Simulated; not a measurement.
**Band gap of CuI (Marshite) from density functionals to GW**

Aim: the gap of CuI (Marshite) at several levels of theory on one structure, with the time that each takes.

Method: density functionals, hybrids and G0W0, plane waves, PAW.

Most raw output is cut from this account.

The database entry behind the starting cell differs from later determinations by our own check (about 0.15 % long (mineral sample)), so it need not match the best structure at ambient conditions.

In doubt: one-shot GW on d or f shells is unsure (steps 9, 10, 11), so the values of those runs are not to be relied on; masses and optical values from hybrid runs of this build are listed as unsure (step 10), which bears on the screening that GW takes from such a start.

## 1. The starting structure

Symmetry: F-43m, No. 216, cubic system. Conventional cell: a = 6.063 Å, b = 6.063 Å, c = 6.063 Å, α = 90.00°, β = 90.00°, γ = 90.00°. Nearest to Cu lie 4 I at 2.63 Å. Nearest to I lie 4 Cu at 2.63 Å. Farther neighbours and most contacts between anions are not listed.

The cell and positions come from the Crystallography Open Database and are kept as given unless a step says otherwise. Spin-orbit coupling is left out unless a step names it. The default PAW set here is soft_2. Its files were made with PBE.

## 2. LDA on the 6×6×6 mesh

This step: DFT, LDA, plane waves, PAW.

Contents of input.yaml:

```yaml
crystal:
  lattice:
    - [0.0, 3.0315, 3.0315]
    - [3.0315, 0.0, 3.0315]
    - [3.0315, 3.0315, 0.0]
  atoms:
    - { symbol: Cu, position: [0.25, 0.25, 0.25] }
    - { symbol: I, position: [0.0, 0.0, 0.0] }
kpoints:
  mp_grid: { grid: [6, 6, 6] }
  band_path:
    path:
      - [0.0, 0.0, 0.0]
      - [-0.5, -0.5, 0.0]
      - [-0.375, -0.375, 0.25]
      - [-0.375, 0.0, 0.375]
      - [0.0, 0.0, 0.5]
      - [-0.5, -0.25, 0.25]
    npoints: 1
hamiltonian:
  xc: lda
scf:
  occupations: { method: fixed }
  n_extra_bands: 4
output:
  eigenvalues: true
```

On the command line:

```bash
> dft run input.yaml --threads 3 --pin off --max-ram 92160MiB --backend cuda --events-out ev --progress --plain --runs-dir out --devices 1 --max-vram 13GiB  # rebuilt from the run's record
```

Wall time 2.6 s (1 × NVIDIA H100 80GB HBM3 (shared by 6 runs) with 3 threads of AMD EPYC 7R13 (Zen 3), shared host); peak memory 0.88 GiB; 2.7 s of CPU time.

Numbers from this step:

```yaml
gap: 0.9366 eV
valence_top_at: Γ
conduction_bottom_at: Γ
least_direct_gap: 0.9366 eV
```

The gap is direct, at Γ.

## 3. PBE on the 6×6×6 mesh

This step: DFT, PBE, plane waves, PAW.

Contents of input.yaml:

```yaml
crystal:
  lattice:
    - [0.0, 3.0315, 3.0315]
    - [3.0315, 0.0, 3.0315]
    - [3.0315, 3.0315, 0.0]
  atoms:
    - { symbol: Cu, position: [0.25, 0.25, 0.25] }
    - { symbol: I, position: [0.0, 0.0, 0.0] }
kpoints:
  mp_grid: { grid: [6, 6, 6] }
  band_path:
    path:
      - [[0.0, 0.0, 0.0], [-0.5, -0.5, 0.0], [-0.375, -0.375, 0.25]]
      - [[-0.375, 0.0, 0.375], [0.0, 0.0, 0.0], [0.0, 0.0, 0.5], [-0.5, -0.25, 0.25], [-0.5, -0.5, 0.0]]
    npoints: 10
hamiltonian:
  xc: pbe
scf:
  occupations: { method: fermi_dirac, width: 0.02 }
  n_extra_bands: 4
output:
  eigenvalues: true
  write_density: true
  write_potential: true
  elf: true
  volumetric_format: npy
```

Run time: 3.1 s. Hardware: 1 × NVIDIA H100 80GB HBM3 (shared by 6 runs) with 3 threads; peak memory 0.91 GiB.

Numbers from this step:

```yaml
filled_bands: 18
gap: 1.121 eV
valence_top_at: Γ
conduction_bottom_at: Γ
least_direct_gap: 1.121 eV
```

The gap stands +0.18 eV against LDA.

## 4. PBE+SOC on the 6×6×6 mesh

The many-body steps leave out spin-orbit coupling, so its effect is taken from a two-component run, with twice the bands.

This step: DFT, PBE with spin-orbit coupling, plane waves, PAW.

input.yaml, the sections that differ from step 3:

```yaml
kpoints:
  mp_grid: { grid: [6, 6, 6] }
  band_path:
    path:
      - [0.0, 0.0, 0.0]
      - [-0.5, -0.5, 0.0]
      - [-0.375, -0.375, 0.25]
      - [-0.375, 0.0, 0.375]
      - [0.0, 0.0, 0.5]
      - [-0.5, -0.25, 0.25]
    npoints: 1
scf:
  occupations: { method: fermi_dirac, width: 0.02 }
  n_extra_bands: 8
magnetization:
  noncollinear: true
  spin_orbit: true
output:
  eigenvalues: true
# crystal, hamiltonian: as in step 3
```

Run time: 3.8 s. Hardware: 1 × NVIDIA H100 80GB HBM3 (shared by 6 runs) with 3 threads; peak memory 1 GiB; 6.5 s of CPU time.

This step gave:

- gap: 0.9660 eV
- valence top at: Γ
- conduction bottom at: Γ
- least direct gap: 0.9660 eV

The gap stands −0.15 eV against PBE.

## 5. r2SCAN on the 6×6×6 mesh

r2SCAN sits between gradient functionals and hybrids in what it does to gaps, at little more than semilocal cost.

This step: DFT, r2SCAN, plane waves, PAW.

input.yaml: that of step 4 with these lines changed.

```diff
@@ -20,9 +20,6 @@
 hamiltonian:
-  xc: pbe
+  xc: r2scan
 scf:
-  occupations: { method: fermi_dirac, width: 0.02 }
-  n_extra_bands: 8
-magnetization:
-  noncollinear: true
-  spin_orbit: true
+  occupations: { method: fixed }
+  n_extra_bands: 4
 output:
```

Run time: 4 s. Hardware: 1 × NVIDIA H100 80GB HBM3 (shared by 6 runs) with 3 threads; peak memory 1 GiB; 3.4 s of CPU time.

This step gave:

* gap: 1.610 eV
* valence top at: Γ
* conduction bottom at: Γ
* least direct gap: 1.610 eV

The gap stands +0.67 eV against LDA.

## 6. HSE06 on the 4×4×4 mesh

The screened hybrid is the usual rung above semilocal functionals: a quarter of exact exchange, cut off beyond a few ångström.

This step: DFT, HSE06, plane waves, PAW.

input.yaml: that of step 5 with these lines changed.

```diff
@@ -9,3 +9,3 @@
 kpoints:
-  mp_grid: { grid: [6, 6, 6] }
+  mp_grid: { grid: [4, 4, 4] }
   band_path:
@@ -20,3 +20,3 @@
 hamiltonian:
-  xc: r2scan
+  xc: hse06
 scf:
@@ -26 +26,5 @@
   eigenvalues: true
+  write_density: true
+  write_potential: true
+  elf: true
+  volumetric_format: npy
```

It took 7.1 s on 1 × NVIDIA H100 80GB HBM3 (shared by 6 runs) with 3 threads; peak memory 1.1 GiB; 11 s of CPU time.

Numbers from this step:

- gap: 2.644 eV
- valence top at: Γ
- conduction bottom at: Γ
- least direct gap: 2.644 eV

The gap stands +1.71 eV against LDA.

## 7. PBE0 on the 4×4×4 mesh

PBE0 differs from HSE06 by long-range exchange, so the pair shows what that tail is worth.

This step: DFT, PBE0, plane waves, PAW.

input.yaml: that of step 6 with these lines changed.

```diff
@@ -20,3 +20,3 @@
 hamiltonian:
-  xc: hse06
+  xc: pbe0
 scf:
@@ -26,5 +26 @@
   eigenvalues: true
-  write_density: true
-  write_potential: true
-  elf: true
-  volumetric_format: npy
```

Run time: 6.9 s. Hardware: 1 × NVIDIA H100 80GB HBM3 (shared by 6 runs) with 3 threads; peak memory 1.1 GiB; 12 s of CPU time.

This step gave:

```yaml
gap: 3.328 eV
valence_top_at: Γ
conduction_bottom_at: Γ
least_direct_gap: 3.328 eV
```

The gap stands +2.39 eV against LDA.

## 8. DDH-PBE0 on the 4×4×4 mesh

Here the share of exact exchange is set once to one over ε∞ of the semilocal ground state, the screening that GW applies at long range.

This step: DFT, dielectric-dependent PBE0 (fraction 1/eps_inf of PBE), plane waves, PAW.

input.yaml: that of step 7 with these lines changed.

```diff
@@ -8,2 +8,3 @@
     - { symbol: I, position: [0.0, 0.0, 0.0] }
+  host: atoms
 kpoints:
@@ -20,3 +21,6 @@
 hamiltonian:
-  xc: pbe0
+  xc:
+    exchange: pbe
+    correlation: pbe
+    exx: { coeff: inverse_dielectric }
 scf:
```

Elapsed: 12 s, on 1 × NVIDIA H100 80GB HBM3 (shared by 6 runs) with 3 threads; peak memory 1.2 GiB; 22 s of CPU time.

This step gave:

- gap: 2.500 eV
- valence top at: Γ
- conduction bottom at: Γ
- least direct gap: 2.500 eV
- exact-exchange fraction: 0.1567

The gap stands +1.56 eV against LDA; the share of exchange is 0.157, one over an ε∞ of 6.4.

## 9. G0W0@PBE, 4×4×4 mesh, 357 empty bands, screening to 200 eV

G0W0 replaces the xc potential by the self-energy, built once from these orbitals. Only a window of levels is corrected, while the sums run over the empty bands that the input names.

This step: G0W0 on PBE, plane waves, PAW.

Contents of input.yaml:

```yaml
crystal:
  lattice:
    - [0.0, 3.0315, 3.0315]
    - [3.0315, 0.0, 3.0315]
    - [3.0315, 3.0315, 0.0]
  atoms:
    - { symbol: Cu, position: [0.25, 0.25, 0.25] }
    - { symbol: I, position: [0.0, 0.0, 0.0] }
kpoints:
  mp_grid: { grid: [4, 4, 4] }
hamiltonian:
  xc: pbe
scf:
  occupations: { method: fixed }
gw:
  n_empty_bands: 357
  ecut_chi: 200.0
  qp_bands: [v2, c2]
  qp_kpoints: band_edges
  screening: { model: contour_deformation }
```

Elapsed: 9 s, on 1 × NVIDIA H100 80GB HBM3 (shared by 6 runs) with 3 threads; peak memory 1.3 GiB.

Numbers from this step:

- bands summed: 375
- RPA ε∞ on this mesh (eigenvalues): 9.400, 9.400, 9.400
- plane waves in the screening matrix: 339
- G0W0 gap on the mesh: 1.872 eV
- k of the valence top: 0, 0, 0
- k of the conduction bottom: 0, 0, 0
- starting gap on the mesh: 1.118 eV
- least direct G0W0 gap on the computed points: 1.872 eV

The gap on the mesh goes from 1.12 eV to 1.87 eV, a correction of +0.75 eV. Between the two edge states, bare exchange in place of the xc potential would open the gap by 10.53 eV, and correlation takes back 9.77 eV.

## 10. G0W0@HSE06, 4×4×4 mesh, 166 empty bands, screening to 120 eV

The same correction from a different start measures what one shot leaves open. Bands and cutoff are not those of the step before, so part of the change comes from them.

This step: G0W0 on HSE06, plane waves, PAW.

input.yaml: that of step 9 with these lines changed.

```diff
@@ -11,3 +11,3 @@
 hamiltonian:
-  xc: pbe
+  xc: hse06
 scf:
@@ -15,4 +15,4 @@
 gw:
-  n_empty_bands: 357
-  ecut_chi: 200.0
+  n_empty_bands: 166
+  ecut_chi: 120
   qp_bands: [v2, c2]
```

Elapsed: 18 s, on 1 × NVIDIA H100 80GB HBM3 (shared by 6 runs) with 3 threads; peak memory 1.3 GiB.

Numbers from this step:

```
bands summed                                 : 184
RPA ε∞ on this mesh (eigenvalues)            : 4.969, 4.969, 4.969
plane waves in the screening matrix          : 169
G0W0 gap on the mesh                         : 2.706 eV
k of the valence top                         : 0, 0, 0
k of the conduction bottom                   : 0, 0, 0
starting gap on the mesh                     : 2.644 eV
least direct G0W0 gap on the computed points : 2.706 eV
```

Against the run with 4×4×4 mesh, 357 empty bands, screening to 200 eV on PBE, the gap moves by +0.83 eV, while the start moved by +1.53 eV.

## 11. G0W0@LDA, 4×4×4 mesh, 166 empty bands, screening to 120 eV

This step: G0W0 on LDA, plane waves, PAW.

input.yaml: that of step 10 with these lines changed.

```diff
@@ -11,3 +11,3 @@
 hamiltonian:
-  xc: hse06
+  xc: lda
 scf:
```

Wall time 5.3 s (1 × NVIDIA H100 80GB HBM3 (shared by 6 runs) with 3 threads); peak memory 1.1 GiB; 8.4 s of CPU time.

Numbers from this step:

```
bands summed                                 : 184
RPA ε∞ on this mesh (eigenvalues)            : 11.98, 11.98, 11.98
plane waves in the screening matrix          : 169
G0W0 gap on the mesh                         : 1.881 eV
k of the valence top                         : 0, 0, 0
k of the conduction bottom                   : 0, 0, 0
starting gap on the mesh                     : 0.9303 eV
least direct G0W0 gap on the computed points : 1.881 eV
```

Against the run with 4×4×4 mesh, 166 empty bands, screening to 120 eV on HSE06, the gap moves by −0.82 eV, while the start moved by −1.71 eV.

## 12. The ladder

Times are wall times on 1 × NVIDIA H100 80GB HBM3 (shared by 6 runs) with 3 threads of AMD EPYC 7R13 (Zen 3), shared host, good to a factor of about two. G0W0 rows are gaps on the mesh, lowered by the amount that the mesh misses the start's edges, a rough step that assumes the same correction there, and left as they are where G0W0 moved an edge. Each GW time includes its own self-consistent start, and the row with a band path holds that path's cost.

```tsv
level	mesh	empty bands, cutoff	gap (eV)	least direct gap (eV)	time
LDA	6×6×6	-	0.94	0.94	2.6 s
PBE	6×6×6	-	1.12	1.12	3.1 s
PBE+SOC	6×6×6	-	0.97	0.97	3.8 s
r2SCAN	6×6×6	-	1.61	1.61	4 s
HSE06	4×4×4	-	2.64	2.64	7.1 s
PBE0	4×4×4	-	3.33	3.33	6.9 s
DDH-PBE0	4×4×4	-	2.50	2.50	12 s
G0W0@PBE	4×4×4	357, 200 eV	1.87	-	9 s
G0W0@HSE06	4×4×4	166, 120 eV	2.71	-	18 s
G0W0@LDA	4×4×4	166, 120 eV	1.88	-	5.3 s
```

## 13. Summary of results

| Property | Result |
| --- | --- |
| LDA | 0.94 eV |
| PBE | 1.12 eV |
| PBE+SOC | 0.97 eV |
| r2SCAN | 1.61 eV |
| HSE06 | 2.64 eV |
| PBE0 | 3.33 eV |
| DDH-PBE0 | 2.50 eV |
| G0W0@PBE | 1.87 eV (375 bands) |
| G0W0@HSE06 | 2.71 eV (184 bands) |
| G0W0@LDA | 1.88 eV (184 bands) |
| how G0W0 is read | gap on the mesh, lowered by the amount that the mesh misses the start's edges, a rough step that assumes the same correction there |
| known limits | not at the basis limit; d shell near the gap, gap tends to lie low; no spin-orbit coupling; coarse k mesh |

No functional comes within 0.25 eV of G0W0@PBE. Of the functionals, r2SCAN lies nearest G0W0@PBE (−0.26 eV), at 0.44 times its time. The G0W0 values span 0.83 eV over their starting points, which themselves span 1.71 eV; the highest and lowest are at different counts of bands, so the spread is not like for like. The dielectric-dependent hybrid takes 0.16 of exact exchange, less than PBE0's quarter, as one over ε∞ = 6.4 from perturbation theory; the RPA value on the GW mesh is 9.4, which differs by mesh and kernel. PBE0 lies 0.68 eV above HSE06, from the long-range exchange that HSE06 screens away. Spin-orbit coupling changes the PBE gap by −0.15 eV; only rows marked SOC hold it. The G0W0 rows differ in bands and cutoff, so their differences hold a basis part of either sign. Bands and cutoff are finite, so the gap is not at the basis limit. The miss can reach some tenths of an eV and take either sign; the mesh is an error of its own. The 4×4×4 mesh is coarse for this cell (its supercell is 17 Å along the shortest edge). The RPA ε∞ on it, from the LDA start, is 11.98; such meshes misread the long-range screening, most where the gap is narrow. A d shell, filled or nearly so, lies near the gap. One-shot GW converges very slowly in bands there, not always from below, and on a semilocal start the gap tends to come out low; starts rich in exact exchange can overshoot instead.

[Paths, hosts, dates, memory and timing lines, banners, echoed tables and standing remarks are left out of the program output.]

[Logs are printed without paths, hosts, clocks, repeated set-up lines and the standing remarks that a program may print on its own settings, such as how far it seeks lower states.]

[Runs of the session that timed out or met a known fault of the program may be left out.]

[Cells called generated may have been cut or substituted from an entry of the Crystallography Open Database or the Materials Project.]

[Hosts, paths, dates, database ids (printed as entryN), source tags and the programs' standing remarks are cut or masked in the printed files.]
